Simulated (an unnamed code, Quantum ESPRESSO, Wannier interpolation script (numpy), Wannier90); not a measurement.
# CdAu: spin Hall conductivity from Wannier functions

Aim: the intrinsic spin Hall conductivity of CdAu and its change with filling.

Method: PBE, plane waves, spinors with spin–orbit coupling; Wannier interpolation on the unnamed code's states.

## 1. Set-up

It takes space group P-6m2 (No. 187, hexagonal). The conventional cell has a = 3.090 Å, b = 3.090 Å, c = 4.601 Å, α = 90.00°, β = 90.00°, γ = 120.00°. Cd has 6 Au at 2.91 Å and 6 Cd at 3.09 Å nearest. Nearest to Au lie 6 Cd at 2.91 Å and 6 Au at 3.09 Å. Farther neighbours are not listed.

The cell is taken from the Materials Project. The cell comes from a database of computed structures and need not be a phase that has been made.

## 2. SCF on spinors

A spin Hall current needs spin–orbit coupling here, so the states are spinors from the start. The run fixes the density and the energy scale for the windows of the Wannier step. A path through the zone is solved too, as a test for the model.

The input, input.yaml:

```yaml
crystal:
  lattice:
    - [3.0903320757, 0.0, 0.0]
    - [-1.5451660378, 2.6763060837, 0.0]
    - [0.0, 0.0, 4.60128205]
  atoms:
    - { symbol: Cd, position: [0.0, 0.0, 0.0] }
    - { symbol: Au, position: [0.33333333, 0.66666667, 0.5] }
kpoints:
  mp_grid: { grid: [8, 8, 5] }
  band_path:
    path:
      - [0.0, 0.0, 0.0]
      - [0.5, 0.0, 0.0]
      - [0.3333333333, 0.3333333333, 0.0]
      - [0.0, 0.0, 0.0]
      - [0.0, 0.0, 0.5]
      - [0.5, 0.0, 0.5]
    npoints: 15
scf:
  occupations: { method: fermi_dirac, width: 0.05 }
  n_extra_bands: 15
  max_iter: 120
  lower_state_search: "off"
hamiltonian:
  xc: pbe
  pseudopotentials: { kind: nc_fr }
magnetization:
  noncollinear: true
  spin_orbit: true
basis:
  ecutwfc: 1110.0
output:
  write_bands: true
  eigenvalues: true
checkpoint:
  write: ck
```

Launch:

```console
> dft run input.yaml --threads 4 --pin off --max-ram 9216MiB --backend cpu --events-out ev --progress --plain --runs-dir out
```

Numbers of over 12 decimals in the logs are rounded to 6 here.

Log:

```text
Warning: basis.ecutwfc = 1110 eV is below the records' recommended 1387.780699 eV, and the density's cutoff is lower with it unless basis.ecutrho_ratio is high enough to keep the records' density cutoff: compare with a run at a higher cutoff
scf.n_extra_bands = 15 over 39 filled bands (N_el = 39.0): the run solves 54 bands
Engine: dft, x86_64-unknown-linux-gnu
Pseudopotentials: kind: nc_fr
Pseudopotential: Cd, nc_fr, valence charge 20, recommended cutoff 1387.780699 eV (normal), Cd.nc_fr.paw (PseudoDojo's, or run here from an input of PseudoDojo's: the run reads no file of this project's for it)
Pseudopotential: Au, nc_fr, valence charge 19, recommended cutoff 1034.032677 eV (normal), Au.nc_fr.paw (PseudoDojo's, or run here from an input of PseudoDojo's: the run reads no file of this project's for it)
Functional definition: PBE
  parameter kappa = 0.804
  parameter beta = 0.066725
  exchange = pbe_x(kappa = kappa, mu = beta*pi^2/3)
  correlation = pbe_c(beta = beta)
non-collinear run that drives no moment, with spin-orbit: no starting moment large enough to seed its density (crystal.atoms[].spin), no starting occupations that ask for one, no magnetisation constraint and no magnetic field, so the semilocal B_xc is pinned to zero
Crystal: 2 atoms, lattice volume = 38.056 Å³
Basis set: ecut = 1110 eV, 3235 PW (Γ)
Bands: 54, of which v1, the nominal top of the filled ones, is band 39 counted from 1 (38 counted from 0)
Symmetry: 12 space group operations + 12 with time reversal
Magnetic group: BNS 187.210 (UNI 1440), of the structure as read, at distance tolerance 3.4e-5 Å
k-points: 30 of 320 (time reversal used)
Projection manifold: j_resolved (fully-relativistic pseudo-atomic orbitals)
Non-local potential: Cd, projectors of the file, l = 0: 2, l = 1: 4, l = 2: 4
Non-local potential: Au, projectors of the file, l = 0: 2, l = 1: 4, l = 2: 4, l = 3: 2
Initial density: superposition of atomic densities (chi_scale 0.1, normalization cell, long waves kept (reshape's long-wave potential 0.01 eV rms))
Initial wavefunctions: pseudopotential atomic-orbital guess
Functional: x = pbe(κ = 0.804, μ = 0.219515), c = pbe(β = 0.066725)
SCF iter   1: F=—  HF=-8795.009138 eV  |F-HF|=—  |Δ(HF+E_count)|=         —  Δρ=1.99e-1  dr2=2.68e1  dr2_m=0.00e0 (ungated)  ethr=3.10e-3  |M|=0.00e0 ∫|m|=0.00e0 μB  |m|>n=0.0e0 m-floor=0.0e0 τ_xc=0.0e0  β_m=0.30  ⟨swp⟩=11.5  Hψ=10654  notcnv=0  defer=90
preconditioner: auto → Kerker (q_TF=auto, 2.739 Å⁻¹)  [metal: Δε(μ)=0.039 eV  Ē_g=15.653 eV  σ=0.050 eV  W_gap=0.19  n_scr=22 (ndim 8)  ℏωp=28.9 eV  f_vac=0.000  D(μ)=1.34/eV (n_scr^D=8)]
spin=Noncollinear: Kerker preconditioning applied to the charge; magnetization (m_x, m_y, m_z) channels mix plain (no charge-response kernel on spin).
SCF iter   2: F=—  HF=-8791.332362 eV  |F-HF|=—  |Δ(HF+E_count)|=    3.68e0  Δρ=9.51e-2  dr2=7.65e0  dr2_m=0.00e0 (ungated)  ethr=3.10e-3  |M|=0.00e0 ∫|m|=0.00e0 μB  |m|>n=0.0e0 m-floor=0.0e0 τ_xc=0.0e0  β_m=0.45  ⟨swp⟩=3.2  Hψ=3153  notcnv=0  defer=230
SCF iter   3: F=—  HF=-8789.862898 eV  |F-HF|=—  |Δ(HF+E_count)|=    1.47e0  Δρ=2.50e-2  dr2=6.19e-1  dr2_m=0.00e0 (ungated)  ethr=3.10e-3  |M|=0.00e0 ∫|m|=0.00e0 μB  |m|>n=0.0e0 m-floor=0.0e0 τ_xc=0.0e0  β_m=0.72  ⟨swp⟩=4.2  Hψ=3358  notcnv=0  defer=238
SCF iter   4: F=—  HF=-8789.701564 eV  |F-HF|=—  |Δ(HF+E_count)|=   1.61e-1  Δρ=1.48e-2  dr2=9.29e-2  dr2_m=0.00e0 (ungated)  ethr=1.59e-3  |M|=0.00e0 ∫|m|=0.00e0 μB  |m|>n=0.0e0 m-floor=0.0e0 τ_xc=0.0e0  β_m=0.72  ⟨swp⟩=3.3  Hψ=2261  notcnv=0  defer=242
SCF iter   5: F=—  HF=-8789.680443 eV  |F-HF|=—  |Δ(HF+E_count)|=   2.11e-2  Δρ=5.88e-3  dr2=1.40e-2  dr2_m=0.00e0 (ungated)  ethr=2.38e-4  |M|=0.00e0 ∫|m|=0.00e0 μB  |m|>n=0.0e0 m-floor=0.0e0 τ_xc=0.0e0  β_m=0.86  ⟨swp⟩=2.4  Hψ=2156  notcnv=0  defer=242
SCF iter   6: F=—  HF=-8789.677237 eV  |F-HF|=—  |Δ(HF+E_count)|=   3.21e-3  Δρ=1.36e-3  dr2=3.57e-4  dr2_m=0.00e0 (ungated)  ethr=3.60e-5  |M|=0.00e0 ∫|m|=0.00e0 μB  |m|>n=0.0e0 m-floor=0.0e0 τ_xc=0.0e0  β_m=0.82  ⟨swp⟩=2.0  Hψ=2045  notcnv=0  defer=242
SCF iter   7: F=—  HF=-8789.677187 eV  |F-HF|=—  |Δ(HF+E_count)|=   5.00e-5  Δρ=4.71e-4  dr2=1.18e-4  dr2_m=0.00e0 (ungated)  ethr=9.17e-7  |M|=0.00e0 ∫|m|=0.00e0 μB  |m|>n=0.0e0 m-floor=0.0e0 τ_xc=0.0e0  β_m=0.91  ⟨swp⟩=2.1  Hψ=2286  notcnv=0  defer=242
SCF iter   8: F=—  HF=-8789.677159 eV  |F-HF|=—  |Δ(HF+E_count)|=   2.82e-5  Δρ=7.30e-5  dr2=1.21e-6  dr2_m=0.00e0 (ungated)  ethr=3.03e-7  |M|=0.00e0 ∫|m|=0.00e0 μB  |m|>n=0.0e0 m-floor=0.0e0 τ_xc=0.0e0  β_m=0.95  ⟨swp⟩=2.0  Hψ=1762  notcnv=0  defer=242
SCF iter   9: F=—  HF=-8789.676806 eV  |F-HF|=—  |Δ(HF+E_count)|=   3.53e-4  Δρ=1.94e-5  dr2=9.19e-8  dr2_m=0.00e0 (ungated)  ethr=2.56e-10  |M|=0.00e0 ∫|m|=0.00e0 μB  |m|>n=0.0e0 m-floor=0.0e0 τ_xc=0.0e0  β_m=0.97  ⟨swp⟩=13.4  Hψ=11503  notcnv=0
SCF iter  10: F=-8789.676806 eV  HF=-8789.676806 eV  |F-HF|=3.13e-9  |Δ(HF+E_count)|=   1.45e-8  Δρ=5.58e-6  dr2=6.53e-9  dr2_m=0.00e0 (ungated)  ethr=2.36e-10  |M|=0.00e0 ∫|m|=0.00e0 μB  |m|>n=0.0e0 m-floor=0.0e0 τ_xc=0.0e0  ⟨swp⟩=1.8  Hψ=4324  notcnv=0
SCF 1 converged in 10 iterations: F = -8789.676806 eV  dr2 = 6.53e-9
NSCF: frozen V_eff on 76 k-points
SCF converged after 10 iterations
Magnetization: |M| = 0.0000 μB,  M = (+0.0000, +0.0000, +0.0000) μB
Absolute magnetization: 0.0000 μB (∫|m|)
  site 0: m = (+0.0000, +0.0000, +0.0000) μB, |m| = 0.0000 μB  (R = 1.20 Å)
  site 1: m = (+0.0000, +0.0000, +0.0000) μB, |m| = 0.0000 μB  (R = 1.20 Å)
Free energy (F): -8789.676806 eV
Harris-Foulkes:  -8789.676806 eV  (|F-HF|=3.13e-9)
Internal energy: -8789.671147 eV  (E = F + TS)
E sigma→0 (E₀):  -8789.673976 eV
Entropy (-TS):   -0.005660 eV (-2.830 meV/atom)
Fermi energy:    17.642847 eV
--- Per-component energies (eV) ---
  E_band       = -605.712343
  E_kinetic    = 2829.293280
  E_local      = -6527.285729  (includes V_loc(G=0)·N_el)
  E_nonlocal   = 178.271605
  E_hartree    = 1997.758564
  E_xc         = -1349.029388
  E_vxc        = -1081.507644  (∫ρ·V_xc dr)
  E_ewald      = -5918.679479
  E_smearing   = -0.005660  (= −TS)
  E_closure    = -0.000000  (closes the sum)
  Σ components = -8789.676806   (vs F -8789.676806, Δ=0.00e0)
--- Band table (eV; the first three rows and the last of 30) ---
  k-point 0: bands = [... 35 lower, 14.0717, 14.7565, 14.7565, 16.4806, 16.4806, 19.6720, 19.6720, 30.7477, ... 11 higher]
  k-point 1: bands = [... 35 lower, 13.9721, 14.7150, 14.7815, 14.8421, 14.8421, 22.1066, 22.1066, 30.5776, ... 11 higher]
  k-point 2: bands = [... 35 lower, 13.9962, 14.2714, 14.2714, 14.7111, 14.7536, 26.0102, 26.0102, 30.0318, ... 11 higher]
  k-point 29: bands = [... 35 lower, 14.2544, 17.7214, 17.8209, 18.9449, 19.1048, 19.5969, 19.8128, 20.8302, ... 11 higher]
```

It took 18 s on 4 threads of Intel Xeon 6975P-C (Granite Rapids), shared host; peak memory 0.99 GiB.

In the SCF lines HF is the Harris–Foulkes energy and dr2 the Hartree energy of the density residual, in eV; the loop may stop once dr2 is under the threshold and the program's other checks hold. Hψ counts applications of the Hamiltonian.

Read from the output:

| Quantity | Value |
| --- | --- |
| Fermi energy | 17.64 eV |

The run, held to time reversal, converged; its Fermi energy lies at 17.64 eV on this program's zero.

The cutoff lies under the one recommended for these potentials, to save time; total energies need not be converged at it.

## 3. Overlaps and projections

Hall sums need up to millions of k-points, far too many to solve directly. Wannier functions carry the Hamiltonian from a coarse mesh to any point. States in the frozen window are kept exactly on the mesh, and the wide outer window gives the s and p orbitals states to project on.

Trial orbitals: Cd 5s, Cd 5p, Cd 4d, Au 6s, Au 6p and Au 5d (36 spinor functions). The windows are counted from the Fermi energy of the run before: outer to 34.9 eV above it, frozen to 3.0 eV.

input.yaml, the sections that differ from step 2:

```yaml
kpoints:
  mp_grid: { grid: [8, 8, 5] }
checkpoint:
  read: ck
  post_process_only: true
output:
  wannier:
    kmesh: [5, 5, 3]
    projections:
      - { species: Cd, l: s, shell: 5 }
      - { species: Cd, l: p, shell: 5 }
      - { species: Cd, l: d, shell: 4 }
      - { species: Au, l: s, shell: 6 }
      - { species: Au, l: p, shell: 6 }
      - { species: Au, l: d, shell: 5 }
    seedname: w
    disentanglement: { window: [7.73, 52.55], frozen_window: [7.73, 20.64] }
# crystal, scf, hamiltonian, magnetization, basis: as in step 2
```

Log:

```text
[...]
Cd: the file doesn't list 5p, so it is added from the neutral free atom
Au: the file doesn't list 6p, so it is added from the neutral free atom
[...]
Crystal: 2 atoms, lattice volume = 38.056 Å³
Basis set: ecut = 1110 eV, 3235 PW (Γ)
Bands: 54, of which v1, the nominal top of the filled ones, is band 39 counted from 1 (38 counted from 0)
[... 1 set-up line left out ...]
[...]
k-points: 30 of 320 (time reversal used)
Projection manifold: j_resolved (fully-relativistic pseudo-atomic orbitals)
[...]
Stability of the state it starts from, as read at its close in the noncollinear treatment: not read negative (Ritz values of 1 − χ₀K, real part plus size of imaginary part, from 0.94 to 1.0, by its mixing steps under the symmetry group of the SCF that read it)
[...]
NSCF: frozen V_eff on 30 k-points
SCF 1: post-processed at a frozen density
[...]
WARN: eigensolver did not converge (k=0): 2 band(s) unlocked after 20 sweeps at ethr=4.04e-12 eV (storage-precision floor; scheduled 1.00e-12 eV) (lowest unlocked band 52, counted from 0; max residual 2.76e-5 eV among the unlocked bands, 2.76e-5 eV over every band; other slots of this pass that fall short are told together in one closing line; warning suppressed until the next SCF loop or pass starts)
WARN: eigensolver did not converge in 6 slots of this pass, the one above among them; of largest residual over every band (k=9): 2 band(s) unlocked (lowest unlocked band 52, counted from 0; max residual 2.31e-3 eV among the unlocked bands, 2.31e-3 eV over every band); of lowest unlocked band (k=0): band 52
the Wannier pass solved 14 of the 75 points of its mesh, and has the states at the others by symmetry: states obtained by the crystal's operations at points that were solved too leave a residual of 1.07e-12 eV (read by the count's bands and the next), within 8.33e-6 eV
[...]
post-processed at a frozen density (a non-self-consistent diagonalisation pass)
Frozen density: held to its close (this run's Kohn–Sham map moves it by 1.017 times the closing residual that it is held to, a close tighter than 2.5e-8 e/Å³ being held as that figure; up to 4 times is held)
Magnetization: |M| = 0.0000 μB,  M = (+0.0000, +0.0000, +0.0000) μB
Absolute magnetization: 0.0000 μB (∫|m|)
  site 0: m = (+0.0000, +0.0000, +0.0000) μB, |m| = 0.0000 μB  (R = 1.20 Å)
  site 1: m = (+0.0000, +0.0000, +0.0000) μB, |m| = 0.0000 μB  (R = 1.20 Å)
Free energy (F): -8789.676806 eV
[...]
Internal energy: -8789.671147 eV  (E = F + TS)
E sigma→0 (E₀):  -8789.673976 eV
Entropy (-TS):   -0.005660 eV (-2.830 meV/atom)
Fermi energy:    17.642847 eV
[...]
--- Band table (eV; the first three rows and the last of 30) ---
  k-point 0: bands = [... 35 lower, 14.0717, 14.7565, 14.7565, 16.4806, 16.4806, 19.6720, 19.6720, 30.7477, ... 11 higher]
  k-point 1: bands = [... 35 lower, 13.9721, 14.7150, 14.7815, 14.8421, 14.8421, 22.1066, 22.1066, 30.5776, ... 11 higher]
  k-point 2: bands = [... 35 lower, 13.9962, 14.2714, 14.2714, 14.7111, 14.7536, 26.0102, 26.0102, 30.0318, ... 11 higher]
  k-point 29: bands = [... 35 lower, 14.2544, 17.7214, 17.8209, 18.9449, 19.1048, 19.5969, 19.8128, 20.8302, ... 11 higher]
```

Run time: 29 s. Hardware: 4 threads; peak memory 1.4 GiB.

The run warns that some states missed the solver's threshold; the test on the path below shows whether that reached the model.

The run wrote the overlaps, projections and energies for the next step.

## 4. Berry-phase sums

The spin Berry curvature peaks sharply where spin–orbit coupling splits states near the Fermi energy, so the sum is repeated on finer meshes, and a temperature smooths the occupation step.

A script picks the subspace from the projections, lowers the spread by a short descent, and takes spin and orbital operators from the orthonormalised projections. Pairs of states closer than 0.02 eV are damped in the spin and orbital sums (the key broadening serves the optics alone). Meshes are rounded to multiples of the Wannier mesh, and the results are averaged over the point group, which imposes its zeros and equalities. The tops of the windows are set anew from the energies on the Wannier mesh. 

The input, berry.in:

```
seed = w
model = projections
fermi_energy = 17.64285
temperature = 300
threads = 4
electrons = 23
meshes = 30 30 18  60 60 36  95 95 57
reduce_mesh = true
outer_window = 7.73 52.14
frozen_window = 7.73 20.64
subspace_iterations = 15
spread_steps = 150
start = atomic
broadening = 0.1
plane = -0.0 -0.5 -0.5  0 1 0  0 0 1
plane_points = 61
node_window = 0.2
node_mesh = 14
bands_file = bands.tsv
path = 0 0 0  0.5 0 0  0.33333333 0.33333333 0  0 0 0  0 0 0.5  0.5 0 0.5
check_window = 1.5
```

Launch:

```console
> python berry.py berry.in
```

Log:

```text
Wannier interpolation of Berry-phase quantities

 bands 88, functions 36, k-points 75 (5 5 3), neighbours 8
 states in the outer window: 66 to 71; frozen: 24 to 26
 subspace: Omega_I = 26.7071 A^2 after 15 iterations; least singular value of the projections 1.01e-01; spread descent 150 steps; share on the trial orbitals 0.9893
 total spread 34.2718 A^2
   n      centre (A)                     spread (A^2)
   1   -0.6781    0.3532    0.0668     1.1007
   2   -0.6772    0.3523   -0.0645     1.0997
   3   -0.0022    0.2219   -0.3515     0.9464
   4   -0.0035    0.2220    0.3543     0.9476
   5    0.6515    0.3974    0.0744     1.0786
   6    0.6543    0.3919   -0.0698     1.0776
[...]
sums are averaged over 24 operations of the point group (12 with time reversal)
 Fermi level of the model for 23 electrons at 300 K: 17.6035 eV (-39 meV from the typed one)

 bands on the path within 1.5 eV of the Fermi level: miss against the run's own, r.m.s. 86.2 meV, largest 363 meV (227 levels)
 model ready after 17 s

 anomalous Hall conductivity at the Fermi level (S/cm)
   mesh            T = 0: yz          zx          xy    |  T: yz          zx          xy       seconds   points summed
   30   30   18          0.0         0.0         0.0  |         0.0         0.0         0.0       9.1     16200
   60   60   36          0.0         0.0         0.0  |         0.0         0.0         0.0       5.7      9975
   95   95   57          0.0         0.0         0.0  |         0.0         0.0         0.0      16.8     30000
 mesh 30 30 18: spin Hall z:xy x:yz y:zx     590.5     194.0      66.3; orbital    -279.9    -887.5    -912.2; Nernst   0.000   0.000   0.000
 mesh 60 60 36: spin Hall z:xy x:yz y:zx     633.1     183.2     132.2; orbital    -233.6    -897.7    -955.9; Nernst   0.000   0.000   0.000
 mesh 95 95 57: spin Hall z:xy x:yz y:zx     617.9     153.7      93.3; orbital    -246.0    -906.6    -947.4; Nernst   0.000   0.000   0.000
 largest part removed by the averaging on the shifted mesh 30 30 18 (noise of model and mesh): ahc 9, shc 51, ohc 13

 at the Fermi level, T = 300 K: states below 23.001, density of states 0.635 /eV a cell
[...]
plasma energies xx yy zz (eV):    8.147    8.147    9.032
[...]
spin Hall conductivity ((hbar/e) S/cm); rows current, columns field
   x         0.0        0.0        0.0
             0.0        0.0      153.7
             0.0      -93.3        0.0
   y         0.0        0.0     -153.7
             0.0        0.0        0.0
            93.3        0.0        0.0
   z         0.0      617.9        0.0
          -617.9        0.0        0.0
             0.0        0.0        0.0
 orbital (atom-centred) Hall conductivity ((hbar/e) S/cm); rows current, columns field
   x         0.0        0.0        0.0
             0.0        0.0     -906.6
             0.0      947.4        0.0
   y         0.0        0.0      906.6
             0.0        0.0        0.0
          -947.4        0.0        0.0
   z         0.0     -246.0        0.0
           246.0        0.0        0.0
             0.0        0.0        0.0
[...]
curvature map on 61 x 61 points: largest |Omega| x y z (A^2)        6.8        2.0        1.4

 touching points of neighbouring bands within 0.2 eV: 0 found (1 s; the search isn't exhaustive)
    k (fractional)              lower band  E-EF (eV)  Chern number

 done after 53 s
```

Run time: 53 s. Hardware: 4 threads; peak memory 0.41 GiB; 2.6 min of CPU time.

The model misses the run's bands near the Fermi energy by more than 50 meV r.m.s. or 400 meV, so its sums are not taken as properties.

Read from the output:

```yaml
least_singular_value_of_the_projections: 0.1008
miss_along_the_path_near_the_fermi_energy_r_m_s: 0.08619 eV
miss_along_the_path_near_the_fermi_energy_largest: 0.3629 eV
```

## 5. Summary of results

| Quantity | Value |
| --- | --- |
| Hall conductivities | none obtained |

No Hall value is taken from this chain: the model missed its limits, as told above.

[Logs and program files are shortened in this print: banners, set-up blocks, solver, clock and traceback lines can be left out without a mark of their own.]

[Logs are printed without paths, hosts, clocks, repeated set-up lines and the standing remarks that a program may print on its own settings, such as how far it seeks lower states.]

[Hosts, paths, dates, database ids (printed as entryN), source tags and the programs' standing remarks are cut or masked in the printed files.]

[Where a cell is said to come from a database of computed structures, the database is the Materials Project.]

[Lattice constants of own cells that a recipe calls measured were typed without a cited source.]

[This study's Quantum ESPRESSO runs used version 7.5.]
